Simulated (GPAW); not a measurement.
# Bands by layer and vacuum level of the (110) face of hcp Be (28-atom slab), part 3 of 5

How far below the vacuum do the levels of the (110) face of hcp Be (28-atom slab) lie, and where along the normal do they sit?

GPAW 26.7.0; DFT, PBEsol, PAW datasets of GPAW, plane waves, scalar-relativistic.

So far, work function, upper face (eV): step 2 (relaxation) 3.98.

### 3. Bands by layer (continued)

Peaks of A(k,E) at the labelled points: for each region the eleven nearest the zero at most, each over 6 % of that point's highest, and the highest may be left out; weight and spread sum the levels within three half widths or 0.3 eV, so near peaks share levels. Peaks of the spectral function, the first 40 of 123 rows:

```
point  weight on  E (eV)  A (1/eV)  weight near the peak  rms spread of levels (eV)
    X      total   -4.16     6.689                     2                          0
    X      total    -3.5     7.231                     2                          0
    X      total   -3.16     7.767                     2                          0
    X      total   -2.86     7.817                     4                      0.152
    X      total   -2.52     7.415                     2                          0
    X      total   -1.72     10.88                     4                      0.047
    X      total   -1.14     6.911                     2                          0
    X      total    0.36     6.968                     2                          0
    X      total    0.86     7.716                     2                          0
    X      total    1.48     16.06                     8                       0.12
    X      total    2.76     6.507                     2                          0
    X        top    -3.5     0.697                 0.152                          0
    X        top   -3.16     1.616                  0.42                          0
    X        top   -2.86     1.988                 0.942                      0.151
    X        top   -2.52     2.073                 0.573                          0
    X        top   -1.74      2.85                 1.048                      0.047
    X        top   -1.14     1.599                  0.46                          0
    X        top    0.36     1.514                 0.435                          0
    X        top    0.86     1.629                 0.423                          0
    X        top    1.22     2.163                  1.63                      0.124
    X        top    1.48      3.27                  1.63                      0.124
    X        top    2.76     1.632                 0.504                          0
    X     middle   -4.16     2.437                 0.724                          0
    X     middle   -3.52     3.902                  1.16                          0
    X     middle   -3.16     1.767                 0.379                          0
    X     middle   -2.86      2.29                 0.964                      0.149
    X     middle   -2.52      2.43                 0.663                          0
    X     middle   -1.72     3.503                  1.29                      0.047
    X     middle   -1.14     1.878                 0.533                          0
    X     middle    0.36      2.08                 0.584                          0
    X     middle    0.86      3.02                 0.803                          0
    X     middle    1.38     5.586                 2.808                      0.109
    X     middle    2.76     2.286                 0.703                          0
    Γ      total   -2.38     9.442                     3                       0.03
    Γ      total    -1.7     4.822                     2                      0.081
    Γ      total   -1.56     5.003                     3                      0.166
    Γ      total   -1.32     4.475                     2                      0.121
    Γ      total   -0.98     4.517                     2                        0.1
    Γ      total    -0.8     4.358                     2                        0.1
    Γ      total   -0.04     6.982                     3                      0.077
```

The planar mean, electrostatic potential oscillates, so the rows of the table below give means over windows of 1.13 Å about each position, cut where the curve ends. Its maxima inside the range that stand out by 2 % of the span (Å: eV): 7.6: -6.71, 8.8: -5.17, 9.9: -5.40, 11.0: -5.78, 12.2: -5.45, 13.3: -5.45, 14.4: -5.45, 15.6: -5.45, 16.7: -5.45, 17.8: -5.78, 19.0: -5.40, 20.1: -5.17, 21.2: -6.71. Its minima: 7.2: -8.99, 8.1: -9.33, 9.3: -9.21, 10.5: -9.29, 11.5: -9.36, 12.7: -9.27, 13.8: -9.24, 15.0: -9.24, 16.2: -9.27, 17.3: -9.36, 18.3: -9.29, 19.6: -9.21, 20.7: -9.33, 21.6: -9.00.

From the Fermi level. Planar mean, electrostatic potential against z; means over each step:

z (Å), planar mean, electrostatic potential (eV) and a bar from the least value:
```
     0.56       4.02 ##############################
     1.69       4.02 ##############################
     2.82       4.02 ##############################
     3.95       4.00 ##############################
     5.08       3.81 #############################
     6.21       0.99 ######################
     7.34      -7.37 #
     8.47      -7.12 ##
     9.60      -7.21 #
    10.73      -7.46 #
    11.86      -7.30 #
    12.99      -7.27 #
    14.12      -7.27 #
    15.25      -7.27 #
    16.38      -7.27 #
    17.52      -7.45 #
    18.64      -7.29 #
    19.77      -7.12 ##
    20.90      -7.80 
    22.04      -4.41 #########
    23.16       3.10 ############################
    24.29       3.96 ##############################
    25.43       4.01 ##############################
    26.55       4.02 ##############################
    27.68       4.02 ##############################
```

The DOS has structure finer than the step of the table below, so its rows give means over 0.5 eV, whole bins alone (the curve runs from -12.4 to 2.85 eV). Peaks (eV: height): -5.45: 7.37, -4.05: 8.22, -2.95: 9.12, -2.35: 10.8, -1.65: 8.14, 2.15: 11.0.

Table of DOS by E, zero at the Fermi level; means over each step:

```
E (eV)  DOS (states/eV/cell)
 -12.0                     0
 -11.5                0.0180
 -11.0                 0.789
 -10.5                  1.67
 -10.0                  2.36
  -9.5                  2.95
  -9.0                  3.25
  -8.5                  3.87
  -8.0                  4.03
  -7.5                  4.48
  -7.0                  5.04
  -6.5                  5.13
  -6.0                  5.57
  -5.5                  6.52
  -5.0                  5.99
  -4.5                  7.33
  -4.0                  7.63
  -3.5                  6.73
  -3.0                  7.98
  -2.5                  8.84
  -2.0                  7.18
  -1.5                  6.58
  -1.0                  4.06
  -0.5                  2.70
   0.0                  2.82
   0.5                  2.88
   1.0                  7.82
   1.5                  8.08
   2.0                  9.88
   2.5                  9.23
```

Electrostatic potential energy averaged over the atom's compensation charge by element, in eV:

```
element  atoms   mean  spread (r.m.s.)  least  largest
     Be     28  -58.7              0.2  -59.1    -58.3
```

The atoms farthest from the mean of their element:

```
atom        x, y, z (Å)  electrostatic potential energy averaged over the atom's compensation charge (eV)
 Be4  0.90, 0.63, 20.70                                                                             -58.3
 Be3  2.69, 3.33, 20.70                                                                             -58.3
Be25   2.69, 1.35, 8.15                                                                             -58.3
Be26   0.90, 2.61, 8.15                                                                             -58.3
Be27   2.69, 3.32, 7.16                                                                             -59.1
Be28   0.90, 0.64, 7.16                                                                             -59.1
 Be2  0.90, 2.62, 21.70                                                                             -59.1
 Be1  2.69, 1.34, 21.70                                                                             -59.1
```

States with weight above 0.08 nearest the zero at X of the zone, within the window kept, -8.0 to 2.8 eV (levels that the program groups as degenerate share a row):

```
E (eV)  weight, total  weight, top  weight, middle
 -2.52           2.00         0.57            0.66
 -1.77           2.00         0.57            0.61
 -1.67           2.00         0.48            0.68
 -1.15           2.00         0.46            0.53
  0.36           2.00         0.43            0.58
  0.85           2.00         0.42            0.80
  1.20           2.00         0.43            0.64
  1.36           2.00         0.37            1.12
  1.48           2.00         0.34            0.72
  1.50           2.00         0.49            0.33
```

States with weight above 0.08 nearest the zero at Γ of the zone, within the window kept, -8.0 to 2.8 eV (levels that the program groups as degenerate share a row):

```
E (eV)  weight, total  weight, top  weight, middle
 -0.98           1.00         0.19            0.30
 -0.78           1.00         0.32            0.17
 -0.11           1.00         0.17            0.38
 -0.03           1.00         0.19            0.41
  0.08           1.00         0.21            0.35
  0.70           1.00         0.18            0.40
  0.92           1.00         0.23            0.40
  1.10           1.00         0.04            0.62
  1.19           1.00         0.14            0.27
  1.24           1.00         0.23            0.35
```

States with weight above 0.08 nearest the zero at Y of the zone, within the window kept, -8.0 to 2.8 eV (levels that the program groups as degenerate share a row):

```
E (eV)  weight, total  weight, top  weight, middle
 -1.67           2.00         0.48            0.69
 -1.60           2.00         0.41            0.38
 -0.94           2.00         0.56            0.67
 -0.39           2.00         0.47            0.57
 -0.12           2.00         0.53            0.72
  0.76           2.00         0.49            0.65
  0.91           2.00         0.42            0.54
  1.31           2.00         0.21            0.97
  1.36           2.00         0.27            1.03
  1.50           2.00         0.60            0.29
```

States with weight above 0.08 nearest the zero at S of the zone, within the window kept, -8.0 to 2.8 eV (levels that the program groups as degenerate share a row):

```
E (eV)  weight, total  weight, top  weight, middle
 -7.22           4.00         0.27            2.38
 -6.91           4.00         0.76            0.80
 -6.37           4.00         1.07            1.38
 -5.71           4.00         1.04            1.47
 -4.92           4.00         0.78            1.06
 -4.07           4.00         0.44            2.10
 -2.86           4.00         1.64            0.36
  0.90           4.00         1.76            0.21
  2.25           4.00         0.46            2.20
```

The largest force component on a free atom is 0.025 eV/Å, so the atoms are at rest for these settings too. The work function differs by 0.04 eV from that of the relaxation's coarser mesh, a measure of the mesh error.

Cost of the run (GPAW, SCF and bands, PBEsol, Be, 28 atoms, k-mesh 10×10×1, cutoff 420 eV): 1.8 min of wall time on 4 MPI ranks of AMD EPYC 9R45 (Zen 5), shared host.

[end of part 3 of 5]

[Logs are printed without paths, hosts, clocks, repeated set-up lines and the standing remarks that a program may print on its own settings, such as how far it seeks lower states.]

[Hosts, paths, dates, database ids (printed as entryN), source tags and the programs' standing remarks are cut or masked in the printed files.]

[Maps of the electrostatic potential energy from the unnamed code leave out the sawtooth potential of an applied field or a dipole correction, so their vacuum need not be flat; work functions include it.]
